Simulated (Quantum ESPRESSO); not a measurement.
# HfS2 (P-3m1): modes at Γ and the response to a field, part 3 of 3

Which modes does HfS2 (P-3m1) have at the zone centre?

Quantum ESPRESSO 7.5; DFT LDA, scalar-relativistic, plane waves, PseudoDojo norm-conserving pseudopotentials.

So far. Step 5 (Zone-centre response): The acoustic modes at Γ come out as far as 0.7 cm⁻¹ from zero, where they should vanish, a small numerical error; the Born charges miss their sum rule by 0.099 e, too much: mesh or cutoff is short for the field response. Step 6 (Modes with the sum rule): The rule moves no optical mode by more than 0.1 cm⁻¹. The relaxed cell has a = 3.549, c = 5.675 Å (conventional setting).

## Step 7: The LO-TO splitting (1 0 0)

A longitudinal polar mode sets up a macroscopic field that stiffens it; the term hangs on the direction from which q goes to zero.

dynmat.in

```
 &input
    fildyn='g.dyn',
    asr='crystal',
    fileig='dynmat.eig',
    q(1)=1.0,
    q(2)=0.0,
    q(3)=0.0,
 /
```

Run with:

```console
> dynmat.x -in dynmat.in > dynmat.out
```

What it wrote:

```text
[banner, memory and clock lines left out]
Program DYNMAT v.7.5

     Reading Dynamical Matrix from file g.dyn
     ...Force constants read
     ...epsilon and Z* read
     Acoustic Sum Rule: || Z*(ASR) - Z*(orig)|| =    8.135535E-02
     Acoustic Sum Rule: ||dyn(ASR) - dyn(orig)||=    7.745715E-06

     Polarizability (A^3 units)
     multiply by 0.235302 for Clausius-Mossotti correction
        57.914681   -0.000000   -0.000000
         0.000000   57.914681   -0.000000
         0.000000    0.000000   28.298731

     IR activities are in (D/A)^2/amu units

# mode   [cm-1]    [THz]      IR
    1      0.00    0.0000    0.0000
    2      0.00    0.0000    0.0000
    3      0.00    0.0000    0.0000
    4    154.68    4.6372   24.4815
    5    265.04    7.9457    0.0000
    6    265.04    7.9457    0.0000
    7    300.07    8.9960   24.4815
    8    308.62    9.2522    2.2706
    9    334.79   10.0367    0.0000

[end of the log left out, with the tail of the file of modes that dynmat.x writes under the same name]
```

The job ended after 0.45 s (1 thread of Arm Neoverse V1, shared host).

This step gave:

```yaml
highest_mode_moved_by_the_lo_to_term: 300.1 cm⁻¹
```

Zone-centre frequencies as printed; negative means imaginary. Modes:

```csv
mode,frequency (cm⁻¹)
1,0
2,0
3,0
4,154.7
5,265
6,265
7,300.1
8,308.6
9,334.8
```

The field moves one mode, from 155 to 300 cm⁻¹; the others stay.

## Step 8: Modes along a direction of q (0 0 1)

dynmat.in

```
 &input
    fildyn='g.dyn',
    asr='crystal',
    fileig='dynmat.eig',
    q(1)=0.0,
    q(2)=0.0,
    q(3)=1.0,
 /
```

Run with:

```console
> dynmat.x -in dynmat.in > dynmat.out
```

What it wrote:

```text
[banner, memory and clock lines left out]
Program DYNMAT v.7.5

     Reading Dynamical Matrix from file g.dyn
     ...Force constants read
     ...epsilon and Z* read
     Acoustic Sum Rule: || Z*(ASR) - Z*(orig)|| =    8.135535E-02
     Acoustic Sum Rule: ||dyn(ASR) - dyn(orig)||=    7.745715E-06

     Polarizability (A^3 units)
     multiply by 0.235302 for Clausius-Mossotti correction
        57.914681   -0.000000   -0.000000
         0.000000   57.914681   -0.000000
         0.000000    0.000000   28.298731

     IR activities are in (D/A)^2/amu units

# mode   [cm-1]    [THz]      IR
    1     -0.00   -0.0000    0.0000
    2     -0.00   -0.0000    0.0000
    3      0.00    0.0000    0.0000
    4    154.68    4.6372   24.4815
    5    154.68    4.6372   24.4815
    6    265.04    7.9457    0.0000
    7    265.04    7.9457    0.0000
    8    326.87    9.7994    2.2706
    9    334.79   10.0367    0.0000

[end of the log left out, with the tail of the file of modes that dynmat.x writes under the same name]
```

It took 0.45 s on 1 thread.

Numbers from this step:

* highest mode moved by the LO-TO term: 326.9 cm⁻¹

Zone-centre frequencies as printed; negative means imaginary. Modes:

```csv
mode,frequency (cm⁻¹)
1,0
2,0
3,0
4,154.7
5,154.7
6,265
7,265
8,326.9
9,334.8
```

The field moves one mode, from 309 to 327 cm⁻¹; the others stay.

## Step 9: Modes along a direction of q (1 1 1)

dynmat.in

```
 &input
    fildyn='g.dyn',
    asr='crystal',
    fileig='dynmat.eig',
    q(1)=1.0,
    q(2)=1.0,
    q(3)=1.0,
 /
```

Run with:

```console
> dynmat.x -in dynmat.in > dynmat.out
```

What it wrote:

```text
[banners, grids, parts of the stress and lines that vanish by symmetry left out]
[banner, memory and clock lines left out]
Program DYNMAT v.7.5

     Reading Dynamical Matrix from file g.dyn
     ...Force constants read
     ...epsilon and Z* read
     Acoustic Sum Rule: || Z*(ASR) - Z*(orig)|| =    8.135535E-02
     Acoustic Sum Rule: ||dyn(ASR) - dyn(orig)||=    7.745715E-06

     Polarizability (A^3 units)
     multiply by 0.235302 for Clausius-Mossotti correction
        57.914681   -0.000000   -0.000000
         0.000000   57.914681   -0.000000
         0.000000    0.000000   28.298731

     IR activities are in (D/A)^2/amu units

# mode   [cm-1]    [THz]      IR
    1     -0.00   -0.0000    0.0000
    2     -0.00   -0.0000    0.0000
[...]
8    320.15    9.5980    5.7169
    9    334.79   10.0367    0.0000

[end of the log left out, with the tail of the file of modes that dynmat.x writes under the same name]
```

Elapsed: 0.45 s, on 1 thread.

Numbers from this step:

- highest mode moved by the LO-TO term: 320.1 cm⁻¹

Zone-centre frequencies as printed; negative means imaginary. Modes:

```csv
mode,frequency (cm⁻¹)
1,0
2,0
3,0
4,154.7
5,265
6,265
7,267.2
8,320.1
9,334.8
```

The field moves 2 modes; the highest of them now lies at 320 cm⁻¹, where the highest that moved away lay at 309.

## Step 10: Summary of results

```
space group after relaxation                                                            : P-3m1
volume per atom                                                                         : 20.6 Å³
gap on the k-mesh                                                                       : 0.654 eV
highest optical zone-centre mode (no LO-TO term)                                        : 334.8 cm⁻¹
lowest optical zone-centre mode                                                         : 154.7 cm⁻¹
highest mode moved by the LO-TO term (probably not converged in the k mesh)             : 326.9 cm⁻¹
mean high-frequency dielectric constant (probably not converged in the k mesh)          : 10.7
largest Born charge in size (third of the trace) (probably not converged in the k mesh) : 5.41 e
mean static dielectric constant (probably not converged in the k mesh)                  : 34.5
imaginary optical modes at the zone centre (no q mesh in this session)                  : none
```

What this shows: At the LDA level the optical modes of HfS2 (P-3m1) at the zone centre (no LO-TO term) run from 155 to 335 cm⁻¹. Along the directions run, the highest mode that the macroscopic field moves lies at 327 cm⁻¹. Lattice motion raises the mean dielectric constant from 10.75 to 34.52. The Born charges miss their sum rule by 0.099 e, a sign that the k mesh or the cutoff is short for the field response. ε∞, the Born charges and what follows from them are probably not converged in the k mesh. Of the 6 optical modes, 3 are infrared active alone and 3 are Raman active alone; inversion symmetry keeps the two sets apart. Left out of this account: PBE with PseudoDojo NC, since it is gradient-corrected and no frozen-mode check or second program bears its response out. What is said of the levels holds for those shown. These are harmonic frequencies at zero temperature: anharmonic shifts and linewidths and thermal expansion are left out. Spin-orbit coupling is left out, which can matter for the heavy elements here. The structure comes from a database and need not be the phase that is stable at ambient conditions.

Computed beside measured:

| quantity | measured | LDA PseudoDojo norm-conserving, Quantum ESPRESSO |
| --- | --- | --- |
| lattice constant a (Å) | 3.63 | 3.549 (-2.2 %) |
| lattice constant c (Å) | 5.86 | 5.675 (-3.2 %) |
| Raman mode, Eg (in-plane) at Gamma (cm⁻¹) | 260.8 | 265 (+1.6 %) |
| Raman mode, A1g (out-of-plane) at Gamma (cm⁻¹) | 337.4 | 335 (-0.8 %) |

Measured values from pmc:9565717 (2022) and arxiv:2212.05924 (2022).

How well it matches: The lattice constant a is off by -2.2 %: a clear miss. The lattice constant c is off by -3.2 %: a clear miss. The Raman mode is off by +1.6 %: good agreement. The Raman mode is off by -0.8 %: good agreement. The grades are ours: good and fair within 0.7 and 1.5 % for the lattice constant a, 0.8 and 2 % for the lattice constant c and 3 and 7 % for the Raman mode. Zero-point motion and thermal expansion (measured at up to 300 K) are not in the computed lattice constants and Raman mode. Limits of convergence are named above.

[Host names and launcher messages were left out of these logs when they were recorded.]

[Logs are printed without paths, hosts, clocks, repeated set-up lines and the standing remarks that a program may print on its own settings, such as how far it seeks lower states.]

[Hosts, paths, dates, database ids (printed as entryN), source tags and the programs' standing remarks are cut or masked in the printed files.]
